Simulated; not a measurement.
## Band gap of SnS (Pnma) from density functionals to GW

Wanted: a ladder of band gaps for SnS (Pnma), from density functionals to G0W0.

Program: an electronic-structure code. Level of theory: density functionals, hybrids and G0W0, plane waves, PAW. Results are calculated unless marked as measured.

**The experiments to reproduce.**

- Gap 1.16 eV: fundamental indirect gap E0 (VBM on Gamma-X to CBM on Gamma-Y); x-polarised optical absorption, Tauc plot; 20 K; bulk crystal (exfoliated Bridgman single crystal, intrinsic p-type) (“Linear dichroism of the optical properties of SnS and SnSe van der Waals crystals”, 2024, arxiv:2409.17412).

- Gap 1.23 eV: lowest direct transition E1, y-polarised, valley on Gamma-Y; photoreflectance, Aspnes fit; 20 K; bulk crystal (exfoliated Bridgman single crystal) (“Linear dichroism of the optical properties of SnS and SnSe van der Waals crystals”, 2024, arxiv:2409.17412).

- Gap 1.39 eV: fundamental direct gap E0 on the Gamma-X line (zigzag direction), approximate; spectroscopic ellipsometry; 27 K; bulk crystal (single crystal, temperature-gradient growth) (“Anisotropic Behavior of Excitons in Single Crystal alpha-SnS”, 2020, arxiv:2007.03449).

- Gap 1.07 eV: experimental band gap of bulk SnS, quoted; ceramic (bulk SnS from earlier work) (quoted in “Enhanced Thermoelectric Performance of Tin(II) Sulfide Thin Films Prepared by Aerosol Assisted Chemical Vapor Deposition”, 2023, pmc:10131136).

- Gap 1.09 eV: fundamental indirect gap at room temperature; optical absorption; 300 K; bulk crystal (exfoliated Bridgman single crystal) (“Linear dichroism of the optical properties of SnS and SnSe van der Waals crystals”, 2024, arxiv:2409.17412).

This is a selection; 5 further reports are not listed.

This is a report of a sequence of runs, with most program output left out.

In doubt: masses and optical values from hybrid runs of this build are listed as unsure (step 9), which bears on the screening that GW takes from such a start.

**1. The structure**

The structure is orthorhombic, space group Pnma (No. 62). Conventional cell: a = 11.200 Å, b = 3.987 Å, c = 4.334 Å, α = 90.00°, β = 90.00°, γ = 90.00°. Sn has 3 S at 2.63 to 2.67 Å nearest. Nearest to S lie 3 Sn at 2.63 to 2.67 Å. Farther neighbours and most contacts between anions are not listed.

The cell and positions come from the Crystallography Open Database and are kept as given unless a step says otherwise. The default PAW set here is soft_2. Its files were made with PBE.

**2. LDA on the 2×6×6 mesh**

This step: DFT, LDA, plane waves, PAW.

Input file input.yaml:

```yaml
crystal:
  lattice:
    - [11.2, 0.0, 0.0]
    - [0.0, 3.987, 0.0]
    - [0.0, 0.0, 4.334]
  atoms:
    - { symbol: Sn, position: [0.1194, 0.25, 0.1198] }
    - { symbol: Sn, position: [0.3806, 0.75, 0.6198] }
    - { symbol: Sn, position: [0.6194, 0.25, 0.3802] }
    - { symbol: Sn, position: [0.8806, 0.75, 0.8802] }
    - { symbol: S, position: [0.8508, 0.25, 0.4793] }
    - { symbol: S, position: [0.6492, 0.75, 0.9793] }
    - { symbol: S, position: [0.3508, 0.25, 0.0207] }
    - { symbol: S, position: [0.1492, 0.75, 0.5207] }
kpoints:
  mp_grid: { grid: [2, 6, 6] }
  band_path:
    path:
      - [0.0, 0.0, 0.0]
      - [0.5, 0.0, 0.0]
      - [0.5, 0.5, 0.0]
      - [0.0, 0.5, 0.0]
      - [0.0, 0.0, 0.5]
      - [0.5, 0.0, 0.5]
      - [0.5, 0.5, 0.5]
      - [0.0, 0.5, 0.5]
      - [0.0, 0.0, 0.45]
      - [0.0, 0.3333333333, 0.0]
      - [0.0, 0.3, 0.0]
    npoints: 1
hamiltonian:
  xc: lda
scf:
  occupations: { method: fixed }
  n_extra_bands: 6
output:
  eigenvalues: true
```

On the command line:

```sh
$ dft run input.yaml --threads 2 --pin off --max-ram 92160MiB --backend cuda --events-out ev --progress --plain --runs-dir out --devices 1 --max-vram 13GiB  # rebuilt from the run's record
```

Wall time 11 s (1 × NVIDIA H100 80GB HBM3 (shared by 6 runs) with 2 threads of AMD EPYC 7R13 (Zen 3), shared host); peak memory 0.95 GiB.

This step gave:

* gap: 0.7375 eV
* valence top at: k = (0.000, 0.000, 0.450)
* conduction bottom at: k = (0.000, 0.333, 0.000)
* least direct gap: 0.8856 eV

Over mesh and listed points the gap is 0.737 eV, from k = (0.000, 0.000, 0.450) to k = (0.000, 0.333, 0.000). The least direct gap found is 0.886 eV, at k = (0.000, 0.300, 0.000). On the 2×6×6 mesh alone the same run gives 0.812 eV, so that mesh misses an edge of LDA: 0.812 − 0.737 = +0.075 eV.

**3. PBEsol on the 2×6×6 mesh**

This step: DFT, PBEsol, plane waves, PAW.

Changes to input.yaml since step 2:

```diff
@@ -31,3 +31,3 @@
 hamiltonian:
-  xc: lda
+  xc: pbesol
 scf:
```

The job ended after 12 s (1 × NVIDIA H100 80GB HBM3 (shared by 6 runs) with 2 threads; peak memory 0.97 GiB).

This step gave:

- gap: 0.7173 eV
- valence top at: k = (0.000, 0.000, 0.450)
- conduction bottom at: k = (0.000, 0.333, 0.000)
- least direct gap: 0.8569 eV

Over mesh and listed points the gap is 0.717 eV, from k = (0.000, 0.000, 0.450) to k = (0.000, 0.333, 0.000). The least direct gap found is 0.857 eV, at k = (0.000, 0.300, 0.000). On the 2×6×6 mesh alone the same run gives 0.789 eV, so that mesh misses an edge of PBEsol: 0.789 − 0.717 = +0.072 eV. PBEsol against LDA: 0.717 − 0.737 = −0.020 eV, with the same mesh, files and cutoff, and both edges at the same k points.

**4. PBE on the 2×6×6 mesh**

Levels along a band path and on the mesh show where this functional puts the band edges.

This step: DFT, PBE, plane waves, PAW.

Input file input.yaml:

```yaml
crystal:
  lattice:
    - [11.2, 0.0, 0.0]
    - [0.0, 3.987, 0.0]
    - [0.0, 0.0, 4.334]
  atoms:
    - { symbol: Sn, position: [0.1194, 0.25, 0.1198] }
    - { symbol: Sn, position: [0.3806, 0.75, 0.6198] }
    - { symbol: Sn, position: [0.6194, 0.25, 0.3802] }
    - { symbol: Sn, position: [0.8806, 0.75, 0.8802] }
    - { symbol: S, position: [0.8508, 0.25, 0.4793] }
    - { symbol: S, position: [0.6492, 0.75, 0.9793] }
    - { symbol: S, position: [0.3508, 0.25, 0.0207] }
    - { symbol: S, position: [0.1492, 0.75, 0.5207] }
kpoints:
  mp_grid: { grid: [2, 6, 6] }
  band_path:
    path:
      - [[0.0, 0.0, 0.0], [0.5, 0.0, 0.0], [0.5, 0.5, 0.0], [0.0, 0.5, 0.0], [0.0, 0.0, 0.0], [0.0, 0.0, 0.5], [0.5, 0.0, 0.5], [0.5, 0.5, 0.5], [0.0, 0.5, 0.5], [0.0, 0.0, 0.5]]
      - [[0.5, 0.0, 0.0], [0.5, 0.0, 0.5]]
      - [[0.0, 0.5, 0.0], [0.0, 0.5, 0.5]]
      - [[0.5, 0.5, 0.0], [0.5, 0.5, 0.5]]
    npoints: 10
hamiltonian:
  xc: pbe
scf:
  occupations: { method: fermi_dirac, width: 0.02 }
  n_extra_bands: 6
output:
  eigenvalues: true
  write_density: true
  write_potential: true
  elf: true
  volumetric_format: npy
```

It took 11 s on 1 × NVIDIA H100 80GB HBM3 (shared by 6 runs) with 2 threads; peak memory 1 GiB.

This step gave:

| Quantity | Value |
| --- | --- |
| gap | 0.7719 eV |
| valence top at | k = (0.000, 0.000, 0.450) |
| conduction bottom at | k = (0.000, 0.333, 0.000) |
| least direct gap | 0.9329 eV |

Over mesh and path the gap is 0.772 eV, from k = (0.000, 0.000, 0.450) to k = (0.000, 0.333, 0.000). The least direct gap found is 0.933 eV, at k = (0.000, 0.300, 0.000). On the 2×6×6 mesh alone the same run gives 0.841 eV, so that mesh misses an edge of PBE: 0.841 − 0.772 = +0.069 eV. PBE against PBEsol: 0.772 − 0.717 = +0.055 eV, with the same mesh, files and cutoff, and both edges at the same k points.

**5. PBE+SOC on the 2×6×6 mesh**

This run has two-component orbitals with spin-orbit coupling.

This step: DFT, PBE with spin-orbit coupling, plane waves, PAW.

input.yaml, the sections that differ from step 4:

```yaml
kpoints:
  mp_grid: { grid: [2, 6, 6] }
  band_path:
    path:
      - [0.0, 0.0, 0.0]
      - [0.5, 0.0, 0.0]
      - [0.5, 0.5, 0.0]
      - [0.0, 0.5, 0.0]
      - [0.0, 0.0, 0.5]
      - [0.5, 0.0, 0.5]
      - [0.5, 0.5, 0.5]
      - [0.0, 0.5, 0.5]
      - [0.0, 0.0, 0.45]
      - [0.0, 0.3333333333, 0.0]
      - [0.0, 0.3, 0.0]
    npoints: 1
scf:
  occupations: { method: fermi_dirac, width: 0.02 }
  n_extra_bands: 12
magnetization:
  noncollinear: true
  spin_orbit: true
output:
  eigenvalues: true
# crystal, hamiltonian: as in step 4
```

Wall time 13 s (1 × NVIDIA H100 80GB HBM3 (shared by 6 runs) with 2 threads); peak memory 1.1 GiB.

Numbers from this step:

```
gap                  : 0.7539 eV
valence top at       : k = (0.000, 0.000, 0.450)
conduction bottom at : k = (0.000, 0.333, 0.000)
least direct gap     : 0.9088 eV
```

Over mesh and listed points the gap is 0.754 eV, from k = (0.000, 0.000, 0.450) to k = (0.000, 0.333, 0.000). The least direct gap found is 0.909 eV, at k = (0.000, 0.300, 0.000). On the 2×6×6 mesh alone the same run gives 0.823 eV, so that mesh misses an edge of PBE+SOC: 0.823 − 0.754 = +0.069 eV. PBE+SOC against PBE: 0.754 − 0.772 = −0.018 eV, with the same mesh, set of files (read in its fully relativistic form for the spin-orbit run) and cutoff, and both edges at the same k points. The spin-orbit run sees mesh and listed points alone, so its gap is an upper bound: the coupling can move an edge off these points, and the change over the zone, its sign included where it is small, is not known.

**6. HSE06 on the 2×4×4 mesh**

HSE06 mixes in a quarter of exact exchange at short range.

This step: DFT, HSE06, plane waves, PAW.

Changes to input.yaml since step 5:

```diff
@@ -15,3 +15,3 @@
 kpoints:
-  mp_grid: { grid: [2, 6, 6] }
+  mp_grid: { grid: [2, 4, 4] }
   band_path:
@@ -31,9 +31,6 @@
 hamiltonian:
-  xc: pbe
+  xc: hse06
 scf:
-  occupations: { method: fermi_dirac, width: 0.02 }
-  n_extra_bands: 12
-magnetization:
-  noncollinear: true
-  spin_orbit: true
+  occupations: { method: fixed }
+  n_extra_bands: 6
 output:
```

Wall time 45 s (1 × NVIDIA H100 80GB HBM3 (shared by 6 runs) with 2 threads); peak memory 1.5 GiB.

This step gave:

- gap: 1.125 eV
- valence top at: k = (0.000, 0.000, 0.450)
- conduction bottom at: k = (0.000, 0.333, 0.000)
- least direct gap: 1.388 eV
- exact-exchange fraction: 0.25

Over mesh and listed points the gap is 1.125 eV, from k = (0.000, 0.000, 0.450) to k = (0.000, 0.333, 0.000). The least direct gap found is 1.388 eV, at k = (0.000, 0.300, 0.000). On the 2×4×4 mesh alone the same run gives 1.381 eV, so that mesh misses an edge of HSE06: 1.381 − 1.125 = +0.256 eV. HSE06 against PBE: 1.125 − 0.772 = +0.353 eV. The runs also differ in mesh (2×6×6 and 2×4×4), so how much of this comes from the functional alone is not known.

**7. PBE0 on the 2×4×4 mesh**

PBE0 mixes in a quarter of exact exchange at all distances.

This step: DFT, PBE0, plane waves, PAW.

Changes to input.yaml since step 6:

```diff
@@ -31,3 +31,3 @@
 hamiltonian:
-  xc: hse06
+  xc: pbe0
 scf:
```

It took 59 s on 1 × NVIDIA H100 80GB HBM3 (shared by 6 runs) with 2 threads; peak memory 1.5 GiB; 59 s of CPU time.

Numbers from this step:

```
gap                     : 1.621 eV
valence top at          : k = (0.000, 0.000, 0.450)
conduction bottom at    : k = (0.000, 0.333, 0.000)
least direct gap        : 1.901 eV
exact-exchange fraction : 0.25
```

Over mesh and listed points the gap is 1.621 eV, from k = (0.000, 0.000, 0.450) to k = (0.000, 0.333, 0.000). The least direct gap found is 1.901 eV, at k = (0.000, 0.333, 0.000). On the 2×4×4 mesh alone the same run gives 1.989 eV, so that mesh misses an edge of PBE0: 1.989 − 1.621 = +0.368 eV. PBE0 against HSE06: 1.621 − 1.125 = +0.496 eV, with the same mesh, files and cutoff, and both edges at the same k points.

**8. G0W0@PBE, 2×4×4 mesh, 1061 empty bands, screening to 180 eV**

G0W0 replaces the xc potential by a self-energy built once from the orbitals of the start. Levels are corrected in the window of bands that the input names, at points of the mesh.

This step: G0W0 on PBE, plane waves, PAW.

Input file input.yaml:

```yaml
crystal:
  lattice:
    - [11.2, 0.0, 0.0]
    - [0.0, 3.987, 0.0]
    - [0.0, 0.0, 4.334]
  atoms:
    - { symbol: Sn, position: [0.1194, 0.25, 0.1198] }
    - { symbol: Sn, position: [0.3806, 0.75, 0.6198] }
    - { symbol: Sn, position: [0.6194, 0.25, 0.3802] }
    - { symbol: Sn, position: [0.8806, 0.75, 0.8802] }
    - { symbol: S, position: [0.8508, 0.25, 0.4793] }
    - { symbol: S, position: [0.6492, 0.75, 0.9793] }
    - { symbol: S, position: [0.3508, 0.25, 0.0207] }
    - { symbol: S, position: [0.1492, 0.75, 0.5207] }
kpoints:
  mp_grid: { grid: [2, 4, 4] }
hamiltonian:
  xc: pbe
scf:
  occupations: { method: fixed }
gw:
  n_empty_bands: 1061
  ecut_chi: 180.0
  qp_bands: [v2, c2]
  qp_kpoints: band_edges
  screening: { model: contour_deformation }
```

Wall time 55 s (1 × NVIDIA H100 80GB HBM3 (shared by 6 runs) with 2 threads); peak memory 5.4 GiB.

This step gave:

```
bands summed                                    : 1101
RPA ε∞ on this mesh (eigenvalues)               : 12.51, 13.14, 17.36
plane waves in the screening matrix             : 1065
G0W0 gap over the corrected points              : 1.369 eV
k of the valence top                            : -0.5, 0, -0.5
k of the conduction bottom                      : 0, 0, 0
starting gap on the mesh                        : 0.9894 eV
Z at the valence top                            : 0.7560
Z at the conduction bottom                      : 0.7771
least direct G0W0 gap over the corrected points : 1.820 eV
```

Over 10 of 18 irreducible mesh points the G0W0 gap is 1.369 eV, from k = (-0.500, 0.000, -0.500) to k = Γ. The PBE gap of this run on the mesh is 0.989 eV. The two states that bound the G0W0 gap lie that far apart at the start, so the correction of the gap is 1.369 − 0.989 = +0.380 eV.

**9. G0W0@HSE06, 2×4×4 mesh, 1061 empty bands, screening to 180 eV**

This step: G0W0 on HSE06, plane waves, PAW.

Changes to input.yaml since step 8:

```diff
@@ -17,3 +17,3 @@
 hamiltonian:
-  xc: pbe
+  xc: hse06
 scf:
```

Elapsed: 6.7 min, on 1 × NVIDIA H100 80GB HBM3 (shared by 6 runs) with 2 threads; peak memory 5.7 GiB; 8.8 min of CPU time.

Numbers from this step:

```yaml
bands_summed: 1101
rpa_eps_infinity_on_this_mesh_eigenvalues: 9.791, 10.47, 12.24
plane_waves_in_the_screening_matrix: 1065
g0w0_gap_over_the_corrected_points: 1.574 eV
k_of_the_valence_top: -0.5, 0, -0.5
k_of_the_conduction_bottom: 0, 0, 0
starting_gap_on_the_mesh: 1.381 eV
z_at_the_valence_top: 0.7817
z_at_the_conduction_bottom: 0.7989
least_direct_g0w0_gap_over_the_corrected_points: 2.046 eV
```

Over 9 of 18 irreducible mesh points the G0W0 gap is 1.574 eV, from k = (-0.500, 0.000, -0.500) to k = Γ. The HSE06 gap of this run on the mesh is 1.381 eV. The two states that bound the G0W0 gap lie that far apart at the start, so the correction of the gap is 1.574 − 1.381 = +0.193 eV. G0W0@HSE06 against G0W0@PBE with 1101 bands: 1.574 − 1.369 = +0.205 eV, with the same mesh, files and cutoffs, and both edges at the same k points.

**10. G0W0@PBEsol, 2×4×4 mesh, 1061 empty bands, screening to 180 eV**

This step: G0W0 on PBEsol, plane waves, PAW.

Changes to input.yaml since step 9:

```diff
@@ -17,3 +17,3 @@
 hamiltonian:
-  xc: hse06
+  xc: pbesol
 scf:
```

Run time: 2.4 min. Hardware: 1 × NVIDIA H100 80GB HBM3 (shared by 6 runs) with 2 threads; peak memory 5.4 GiB; 3.7 min of CPU time.

Numbers from this step:

| Quantity | Value |
| --- | --- |
| bands summed | 1101 |
| RPA ε∞ on this mesh (eigenvalues) | 13.06, 13.63, 18.69 |
| plane waves in the screening matrix | 1065 |
| G0W0 gap over the corrected points | 1.371 eV |
| k of the valence top | -0.5, 0, -0.5 |
| k of the conduction bottom | 0, 0, 0 |
| starting gap on the mesh | 0.9335 eV |
| Z at the valence top | 0.7551 |
| Z at the conduction bottom | 0.7762 |
| least direct G0W0 gap over the corrected points | 1.812 eV |

Over 9 of 18 irreducible mesh points the G0W0 gap is 1.371 eV, from k = (-0.500, 0.000, -0.500) to k = Γ. The PBEsol gap of this run on the mesh is 0.934 eV. The two states that bound the G0W0 gap lie that far apart at the start, so the correction of the gap is 1.371 − 0.934 = +0.437 eV. G0W0@PBEsol against G0W0@HSE06 with 1101 bands: 1.371 − 1.574 = −0.203 eV, with the same mesh, files and cutoffs, and both edges at the same k points.

[end of part 1 of 2]

[Paths, hosts, dates, memory and timing lines, banners, echoed tables and standing remarks are left out of the program output.]

[Logs are printed without paths, hosts, clocks, repeated set-up lines and the standing remarks that a program may print on its own settings, such as how far it seeks lower states.]

[Runs of the session that timed out or met a known fault of the program may be left out.]

[Cells called generated may have been cut or substituted from an entry of the Crystallography Open Database or the Materials Project.]

[Hosts, paths, dates, database ids (printed as entryN), source tags and the programs' standing remarks are cut or masked in the printed files.]

[Where an RPA ε∞ is given, it is that of the G0W0 mesh and is not shown converged in it. Names of k-points follow the symmetry that the program found, which can be lower than the space group named. Band edges on a path are those of the sampled points; other points can move an edge, and change direct to indirect where valleys lie close.]

[Hybrid gaps are those of their k-mesh and are not shown converged in it.]
